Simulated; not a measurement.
## Tc of TiSe2 (P-3m1) from its phonons

What Tc do the phonons of TiSe2 (P-3m1) give, and how does it depend on μ*? The cell shown first is the database's, unrelaxed.

Program: an electronic-structure code. Level of theory: DFT PBE, scalar-relativistic, plane waves, PAW; PAW set soft_1, in the first sound run; inputs show where later runs differ. Results are calculated unless marked as measured.

### 1. Starting point

Symmetry: P-3m1, No. 164, trigonal system. Conventional cell: a = 3.536 Å, b = 3.536 Å, c = 6.004 Å, α = 90.00°, β = 90.00°, γ = 120.00°. Ti has 6 Se at 2.55 Å nearest. Nearest to Se lie 3 Ti at 2.55 Å. Farther neighbours and most contacts between anions are not listed.

As a file:

```cif
data_structure
_symmetry_space_group_name_H-M 'P 1'
_symmetry_Int_Tables_number 1
_cell_length_a 3.5360
_cell_length_b 3.5360
_cell_length_c 6.0040
_cell_angle_alpha 90.000
_cell_angle_beta 90.000
_cell_angle_gamma 120.000
_cell_volume 65.01
loop_
_atom_site_label
_atom_site_type_symbol
_atom_site_fract_x
_atom_site_fract_y
_atom_site_fract_z
_atom_site_occupancy
Ti1 Ti 0.00000 0.00000 0.00000 1
Se2 Se 0.33333 0.66667 0.25520 1
Se3 Se 0.66667 0.33333 0.74480 1
```

### 2. Coupling and resistivity: the database cell, unrelaxed

The run that gives the couplings also evaluates McMillan's and Allen and Dynes's formulas and, where asked, the Eliashberg equations, over a range of μ*.

File input.yaml:

```yaml
crystal:
  lattice:
    - [3.536, 0.0, 0.0]
    - [-1.768, 3.0622658278, 0.0]
    - [0.0, 0.0, 6.004]
  atoms:
    - { symbol: Ti, position: [0.0, 0.0, 0.0] }
    - { symbol: Se, position: [0.3333333333, 0.6666666667, 0.2552] }
    - { symbol: Se, position: [0.6666666667, 0.3333333333, 0.7448] }
kpoints:
  mp_grid: { grid: [9, 9, 4] }
hamiltonian:
  xc: pbe
  pseudopotentials: { kind: paw, paw: { folder: soft_1 } }
scf:
  occupations: { method: methfessel_paxton, width: 0.2 }
output:
  eigenvalues: true
phonons:
  method: dfpt
  qmesh: [3, 3, 2]
  temperatures: { t_max: 1000, t_step: 50 }
  qpath:
    path:
      - [[0.0, 0.0, 0.0], [0.5, 0.0, 0.0], [0.33333333, 0.33333333, 0.0], [0.0, 0.0, 0.0], [0.0, 0.0, 0.5], [0.5, 0.0, 0.5], [0.33333333, 0.33333333, 0.5], [0.0, 0.0, 0.5]]
      - [[0.5, 0.0, 0.5], [0.5, 0.0, 0.0]]
    npoints: 6
  electrical_resistivity:
    mesh: [18, 18, 8]
    temperatures: [20.0, 50.0, 80.0, 100.0, 150.0, 200.0, 273.0, 300.0, 400.0, 500.0, 600.0, 800.0]
  superconductivity: { mesh: [18, 18, 8], eliashberg_equations: false }
```

Started as:

```
$ dft run input.yaml --threads 16 --pin off --max-ram 92160MiB --backend cuda --events-out ev --progress --plain --runs-dir out --max-vram 78GiB
```

Numbers of over 12 decimals in the logs are rounded to 6 here.

Output:

```text
Warning: phonons: the dynamical matrix that this run interpolates holds no multipole term above the dipole-dipole one, and a site of this crystal is no centre of inversion, so its interpolated transverse optical and acoustic branches and sound speeds can stay off near Gamma, and the density of states and the thermodynamics with them. What a run solves at a wave vector of phonons.qpoints, Gamma apart, where the deck admits one, is free of this, and under fd what a larger phonons.supercell samples
Engine: dft, aarch64-unknown-linux-gnu
Pseudopotentials: kind: paw
Pseudopotential: Ti, paw, valence charge 12, recommended cutoff 420 eV (normal), soft_1/Ti.paw
Pseudopotential: Se, paw, valence charge 16, recommended cutoff 420 eV (normal), soft_1/Se.paw
Functional definition: PBE
  parameter kappa = 0.804
  parameter beta = 0.066725
  exchange = pbe_x(kappa = kappa, mu = beta*pi^2/3)
  correlation = pbe_c(beta = beta)
[...]
Crystal: 3 atoms, lattice volume = 65.012 Å³
Basis set: ecut = 420 eV, 1287 PW (Γ), exchange–correlation on 48×48×90 points (8 copies of the dense FFT grid, shifted against one another)
Bands: 27, of which v1, the nominal top of the filled ones, is band 22 counted from 1 (21 counted from 0)
Symmetry: 12 space group operations
k-points: 43 of 324
Non-local potential: Ti, projectors of the file, l = 0: 3, l = 1: 2, l = 2: 3, l = 3: 1
Non-local potential: Se, projectors of the file, l = 0: 2, l = 1: 2, l = 2: 3, l = 3: 1
PAW form: soft (Blöchl's): semilocal exchange-correlation on the pseudo side does not see the compensation charge
PAW one-centre angular grid: Ti, 590 points (default); XC on 64 Gauss nodes
PAW one-centre angular grid: Se, 590 points (default); XC on 64 Gauss nodes
Initial density: superposition of atomic densities (chi_scale 0.1, normalization cell, long waves kept (reshape's long-wave potential 0.08 eV rms))
Initial wavefunctions: pseudopotential atomic-orbital guess
[...]
Functional: x = pbe(κ = 0.804, μ = 0.219515), c = pbe(β = 0.066725)
SCF iter   1: F=—  HF=-13446.025356 eV  |F-HF|=—  |Δ(HF+E_count)|=         —  Δρ=2.06e-1  dr2=6.82e1  ethr=3.10e-3  ⟨swp⟩=4.3  Hψ=4119  notcnv=0
preconditioner: auto → LDOS  [metal: Δε(μ)=0.012 eV  Ē_g=6.167 eV  σ=0.200 eV  W_gap=0.05  n_scr=22 (ndim 8)  ℏωp=18.4 eV  f_vac=0.013  D(μ)=4.45/eV (n_scr^D=36)  β→1.0]
SCF iter   2: F=—  HF=-13441.347645 eV  |F-HF|=—  |Δ(HF+E_count)|=    4.68e0  S|Δr|=    0.00e0  Δρ=5.54e-2  dr2=1.65e0  ethr=3.10e-3  ⟨swp⟩=4.3  Hψ=3042  notcnv=0
[...]
SCF iter  11: F=-13441.194420 eV  HF=-13441.194420 eV  |F-HF|=7.28e-12  |Δ(HF+E_count)|=  1.82e-12  S|Δr|=    0.00e0  Δρ=8.16e-8  dr2=4.35e-12  ethr=1.00e-12  ⟨swp⟩=4.1  Hψ=5578  notcnv=0
SCF 1 converged in 11 iterations: F = -13441.194420 eV  dr2 = 4.35e-12
  greatest PAW one-centre occupation: 1.000 electrons in one spin orbital (limit 2), on the Se atom at site 1 (counted from 0), in its partial waves of l = 2
[...]
iter 1 solved again at ethr=5.57e-8 eV; its pass at ethr=3.10e-3 eV (dr2=2.45e-5 eV) is discarded
SCF iter   1: F=—  HF=-13441.194298 eV  |F-HF|=—  |Δ(HF+E_count)|=         —  Δρ=3.04e-7  dr2=1.60e-10  ethr=5.57e-8  ⟨swp⟩=3.1  Hψ=7195  notcnv=0
eigensolver tolerance schedule: the retry pair's looser diagonalisation over-reported the residual by 152866.69 of it (diagonalisation noise at an unbounded share of the residual, at the tolerance the schedule requests for it); recorded, not acted on — ethr = c·dr2/N_el stays at c = 1.0e-1
preconditioner: auto → LDOS  [metal: Δε(μ)=0.043 eV  Ē_g=7.163 eV  σ=0.200 eV  W_gap=0.18  n_scr=22 (ndim 8)  ℏωp=18.4 eV  f_vac=0.033  D(μ)=0.78/eV (n_scr^D=2)  β→1.0]
SCF iter   2: F=—  HF=-13441.194420 eV  |F-HF|=—  |Δ(HF+E_count)|=   1.22e-4  S|Δr|=    0.00e0  Δρ=5.41e-7  dr2=9.70e-10  ethr=1.00e-12  ⟨swp⟩=3.1  Hψ=3073  notcnv=0
[...]
SCF iter   6: F=-13441.194420 eV  HF=-13441.194420 eV  |F-HF|=3.64e-12  |Δ(HF+E_count)|=  5.46e-12  S|Δr|=    0.00e0  Δρ=9.83e-9  dr2=2.37e-13  ethr=1.00e-12  ⟨swp⟩=2.0  Hψ=2610  notcnv=0
SCF 2 converged in 6 iterations: F = -13441.194420 eV  dr2 = 2.37e-13
[...]
SCF 3 converged in 11 iterations: F = -13441.194420 eV  dr2 = 4.34e-12
[...]
SCF converged after 11 iterations
[...]
18×18×8                     0.4236              2.3031    0.4030    0.5290          15.537
          9×9×4                     0.4803              1.6964    0.3405    0.4513          16.881
  resistivity on the deck's mesh, µΩ·cm:
     T (K)       trace/3  mesh converged            xx            yy            zz    lowest order   relaxation time
     20.00     2.6032e-1              no     1.7326e-1     1.7326e-1     4.3443e-1       4.1656e-1         2.7261e-1
     50.00      5.4133e0              no      4.7159e0      4.7159e0      6.8080e0        7.8195e0          4.9551e0
     80.00      1.7580e1              no      1.5242e1      1.5242e1      2.2257e1        2.1557e1          1.5901e1
    100.00      2.7074e1              no      2.3053e1      2.3053e1      3.5115e1        3.1530e1          2.4491e1
    150.00      5.0854e1              no      4.1984e1      4.1984e1      6.8593e1        5.6363e1          4.6121e1
    200.00      7.2976e1              no      5.9550e1      5.9550e1      9.9826e1        8.0058e1          6.6279e1
    273.00      1.0175e2              no      8.3054e1      8.3054e1      1.3914e2        1.1210e2          9.2448e1
    300.00      1.1134e2              no      9.1118e1      9.1118e1      1.5179e2        1.2316e2          1.0117e2
    400.00      1.4219e2              no      1.1800e2      1.1800e2      1.9059e2        1.6038e2          1.2905e2
    500.00      1.6647e2              no      1.4020e2      1.4020e2      2.1901e2        1.9212e2          1.5091e2
    600.00      1.8563e2              no      1.5834e2      1.5834e2      2.4021e2        2.1916e2          1.6811e2
    800.00      2.1453e2              no      1.8615e2      1.8615e2      2.7130e2        2.6300e2          1.9416e2
  mean free path at 20 K (of a tensor a third of its trace): 2360 nm by what each carries, 1928 by the Fermi surface alone
  Hall coefficient in a weak field at 20 K (a third of the trace): 7.611e-10 m³/C (as a tensor it moves by 30.3 % between the two finest meshes); by each state's relaxation time: (none: it, or that of a finer mesh, parts from a neighbouring mesh's by over half of the finer one's); by a constant relaxation time: 1.408e-9 m³/C
  mean free path at 50 K (of a tensor a third of its trace): 138 nm by what each carries, 87.7 by the Fermi surface alone
  mean free path at 80 K (of a tensor a third of its trace): 39.9 nm by what each carries, 27.0 by the Fermi surface alone
  mean free path at 100 K (of a tensor a third of its trace): 24.7 nm by what each carries, 17.5 by the Fermi surface alone
  mean free path at 150 K (of a tensor a third of its trace): 12.4 nm by what each carries, 9.33 by the Fermi surface alone
  mean free path at 200 K (of a tensor a third of its trace): 8.53 nm by what each carries, 6.51 by the Fermi surface alone
  mean free path at 273 K (of a tensor a third of its trace): 6.16 nm by what each carries, 4.67 by the Fermi surface alone
  mean free path at 300 K (of a tensor a third of its trace): 5.67 nm by what each carries, 4.26 by the Fermi surface alone
  mean free path at 400 K (of a tensor a third of its trace): 4.58 nm by what each carries, 3.34 by the Fermi surface alone
  mean free path at 500 K (of a tensor a third of its trace): 4.03 nm by what each carries, 2.85 by the Fermi surface alone
  mean free path at 600 K (of a tensor a third of its trace): 3.69 nm by what each carries, 2.55 by the Fermi surface alone
  Hall coefficient in a weak field at 600 K (a third of the trace): 2.113e-9 m³/C (as a tensor it moves by 49.3 % between the two finest meshes); by each state's relaxation time: (none: it, or that of a finer mesh, parts from a neighbouring mesh's by over half of the finer one's); by a constant relaxation time: 1.414e-9 m³/C
  mean free path at 800 K (of a tensor a third of its trace): 3.21 nm by what each carries, 2.21 by the Fermi surface alone
  Hall coefficient in a weak field at 800 K (a third of the trace): 2.437e-9 m³/C (as a tensor it moves by 33.7 % between the two finest meshes); by each state's relaxation time: 2.114e-9 m³/C; by a constant relaxation time: 1.402e-9 m³/C
  the resistivity times a path that all electrons share, by the Fermi surface of the deck's mesh alone (a third of the trace): 4.965e-15 Ω·m²
  not converged in the mesh (λ; λ_tr; the resistivity at 20 K by 11.48 %; the resistivity at 50 K by 109.11 %; the resistivity at 80 K by 114.64 %; the resistivity at 100 K by 111.80 %; the resistivity at 150 K by 107.84 %; the resistivity at 200 K by 109.35 %; the resistivity at 273 K by 117.71 %; the resistivity at 300 K by 122.00 %; the resistivity at 400 K by 140.50 %; the resistivity at 500 K by 159.59 %; the re [...]
  vibrations of 18 cells: unjudged by the run; compare a larger repeat
  the changes of the potential over all sites missed a rigid shift's by 0.00 % (the site terms' by 0.02 %)
--- Superconductivity: potentials and phonons of a 3×3×2 supercell ---
  pairing by harmonic phonons, in the closed forms alone; spin fluctuations are left out, and so is spin–orbit coupling
           mesh         λ    ħω_log (meV)  μ* declared at (meV)
        18×18×8    0.4030          15.537               17.737
          9×9×4    0.3405          16.881               19.311
  λ by the species' shares of the modes' patterns: Ti 0.1654, Se 0.2377
  transition temperature on the deck's mesh (K), isotropic and anisotropic, restricted to the Fermi surface (FSR) and over the full bandwidth (FBW), and the last with the density of states resolved in a narrower window:
        μ*   McMillan   Allen–Dynes      iso. FSR      iso. FBW    aniso. FSR    aniso. FBW  narrow window
      0.08      1.218         1.239             -             -             -             -              -
      0.10      0.790         0.802             -             -             -             -              -
      0.12      0.470         0.477             -             -             -             -              -
      0.13      0.349         0.353             -             -             -             -              -
      0.14      0.250         0.253             -             -             -             -              -
      0.16      0.114         0.115             -             -             -             -              -
      0.20      0.011         0.011             -             -             -             -              -
  not judged without the Eliashberg equations: between neighbouring meshes, the two finest first, λ moves by 15.52 %
  vibrations of 18 cells: unjudged by the run; compare a larger repeat
  the changes of the potential over all sites missed a rigid shift's by 0.00 % (the site terms' by 0.02 %)
```

Elapsed: 26 s, on 1 × NVIDIA GB200 with 16 threads of Arm Neoverse V2, shared host; peak memory 3 GiB; 3.8 min of CPU time.

Numbers from this step:

| Quantity | Value |
| --- | --- |
| volume per atom | 21.67 Å³/atom |
| metallic on mesh | yes |
| gap on the k-mesh | 0 eV |
| zero point energy | 0.08957 eV/cell |
| share of imaginary modes in the plain interpolation between solved wavevectors | 0 |
| highest frequency, solved or plainly interpolated | 311.3 cm⁻¹ |
| Debye temperature (second moment) | 322 K |
| resistivity at 300 K | 111.3 μΩ cm, mean of the axes |
| coupling constant λ | 0.403 |
| density of states at the Fermi level | 0.4236 states/eV a spin and cell |
| log mean phonon energy ħω_log | 15.54 meV |
| transport coupling constant λ_tr | 0.6236, 0.6236, 0.3397 (xx, yy, zz) |
| Drude plasma energy | 2.607, 2.607, 1.522 eV (xx, yy, zz) |
| resistivity times mean free path | 33.95, 33.95, 81.05 × 10⁻¹⁶ Ω m² (xx, yy, zz) |
| second-moment phonon energy ħω₂ | 17.74 meV |

Transition temperatures:

| μ* | McMillan Tc (K) | Allen–Dynes Tc (K) |
| --- | --- | --- |
| 0.08 | 1.22 | 1.24 |
| 0.1 | 0.79 | 0.802 |
| 0.12 | 0.47 | 0.477 |
| 0.13 | 0.349 | 0.353 |
| 0.14 | 0.25 | 0.253 |
| 0.16 | 0.114 | 0.115 |
| 0.2 | 0.0109 | 0.011 |

### 3. Resistivity: PseudoDojo files

Another set of potentials is tried, at its own relaxed cell, which can differ from that of the runs before.

This step: DFT PBE, scalar-relativistic, plane waves, PseudoDojo norm-conserving pseudopotentials.

input.yaml, the sections that differ from step 2:

```yaml
crystal:
  lattice:
    - [3.544478912, 0.0, 0.0]
    - [-1.772239456, 3.069608781, 0.0]
    - [0.0, 0.0, 6.7318955452]
  atoms:
    - { symbol: Ti, position: [0.0, 0.0, 0.0] }
    - { symbol: Se, position: [0.3333333333, 0.6666666667, 0.2295370478] }
    - { symbol: Se, position: [0.6666666667, 0.3333333333, 0.7704629522] }
hamiltonian:
  xc: pbe
  pseudopotentials: { kind: nc, accuracy: standard }
# kpoints, scf, output, phonons: as in step 2
```

Output:

```text
[...]
Crystal: 3 atoms, lattice volume = 73.244 Å³
Basis set: ecut = 1170.089609 eV, 6649 PW (Γ), exchange–correlation on 80×80×160 points (8 copies of the dense FFT grid, shifted against one another)
Bands: 27, of which v1, the nominal top of the filled ones, is band 22 counted from 1 (21 counted from 0)
Symmetry: 12 space group operations
k-points: 43 of 324
[...]
SCF iter   1: F=—  HF=-8222.222007 eV  |F-HF|=—  |Δ(HF+E_count)|=         —  Δρ=2.20e-1  dr2=8.60e1  ethr=3.10e-3  ⟨swp⟩=5.5  Hψ=4816  notcnv=0
[...]
SCF iter   2: F=—  HF=-8216.574938 eV  |F-HF|=—  |Δ(HF+E_count)|=    5.65e0  S|Δr|=    0.00e0  Δρ=5.90e-2  dr2=1.01e0  ethr=3.10e-3  ⟨swp⟩=4.5  Hψ=3067  notcnv=0
[...]
SCF iter  12: F=-8216.518683 eV  HF=-8216.518683 eV  |F-HF|=5.46e-12  |Δ(HF+E_count)|=  1.27e-11  S|Δr|=    0.00e0  Δρ=5.07e-8  dr2=1.62e-12  ethr=1.00e-12  ⟨swp⟩=7.2  Hψ=6262  notcnv=0
SCF 1 converged in 12 iterations: F = -8216.518683 eV  dr2 = 1.62e-12
[...]
SCF iter   2: F=—  HF=-8216.518683 eV  |F-HF|=—  |Δ(HF+E_count)|=   2.15e-3  S|Δr|=    0.00e0  Δρ=1.95e-6  dr2=5.35e-9  ethr=5.03e-12  ⟨swp⟩=5.4  Hψ=4126  notcnv=0
[...]
SCF iter   9: F=-8216.518683 eV  HF=-8216.518683 eV  |F-HF|=0.00e0  |Δ(HF+E_count)|=  3.64e-12  S|Δr|=    0.00e0  Δρ=8.03e-8  dr2=5.14e-12  ethr=1.00e-12  ⟨swp⟩=2.7  Hψ=2763  notcnv=0
SCF 2 converged in 9 iterations: F = -8216.518683 eV  dr2 = 5.14e-12
phonons: the bands overlap, so this run is a metal and interpolates without the dipole-dipole term. If the crystal is really an insulator or semiconductor, its LO-TO splitting is missing
[...]
NSCF: frozen V_eff on 43 k-points, pencils in batches of 32, up to order 108
[...]
NSCF: frozen V_eff on 43 k-points
[...]
SCF 3 converged in 12 iterations: F = -8216.518683 eV  dr2 = 1.63e-12
[...]
SCF converged after 12 iterations
[...]
vibrations of 18 cells: unjudged by the run; compare a larger repeat
[...]
--- Superconductivity: potentials and phonons of a 3×3×2 supercell ---
[...]
mesh         λ    ħω_log (meV)  μ* declared at (meV)
        18×18×8    0.7186          10.289               12.129
          9×9×4    0.6219          10.535               12.511
  λ by the species' shares of the modes' patterns: Ti 0.4425, Se 0.2761
[...]
0.08      5.134         5.354             -             -             -             -              -
      0.10      4.422         4.594             -             -             -             -              -
      0.12      3.749         3.882             -             -             -             -              -
      0.13      3.428         3.545             -             -             -             -              -
      0.14      3.120         3.222             -             -             -             -              -
      0.16      2.540         2.617             -             -             -             -              -
      0.20      1.550         1.591             -             -             -             -              -
[...]
vibrations of 18 cells: unjudged by the run; compare a larger repeat
[...]
```

Wall time 44 s (1 × NVIDIA GB200 with 16 threads); peak memory 4.7 GiB; 5.8 min of CPU time.

This step gave:

```yaml
volume_per_atom: 24.41 Å³/atom
zero_point_energy: 0.08492 eV/cell
highest_frequency_solved_or_plainly_interpolated: 316.7 cm⁻¹
debye_temperature_second_moment: 309 K
resistivity_at_300_k: 991.3 μΩ cm, mean of the axes
coupling_constant_lambda: 0.7186
density_of_states_at_the_fermi_level: 0.4479 states/eV a spin and cell
log_mean_phonon_energy_omega_log: 10.29 meV
transport_coupling_constant_lambda_tr: 1.361, 1.361, 0.5168 (xx, yy, zz)
drude_plasma_energy: 2.454, 2.454, 0.5098 eV (xx, yy, zz)
resistivity_times_mean_free_path: 40.23, 40.23, 214 × 10⁻¹⁶ Ω m² (xx, yy, zz)
second_moment_phonon_energy_omega: 12.13 meV
```

Transition temperatures:

| μ* | McMillan Tc (K) | Allen–Dynes Tc (K) |
| --- | --- | --- |
| 0.08 | 5.13 | 5.35 |
| 0.1 | 4.42 | 4.59 |
| 0.12 | 3.75 | 3.88 |
| 0.13 | 3.43 | 3.54 |
| 0.14 | 3.12 | 3.22 |
| 0.16 | 2.54 | 2.62 |
| 0.2 | 1.55 | 1.59 |

(Continued in part 2 of 2.)

[Logs are printed without paths, hosts, clocks, repeated set-up lines and the standing remarks that a program may print on its own settings, such as how far it seeks lower states.]

[Hosts, paths, dates, database ids (printed as entryN), source tags and the programs' standing remarks are cut or masked in the printed files.]
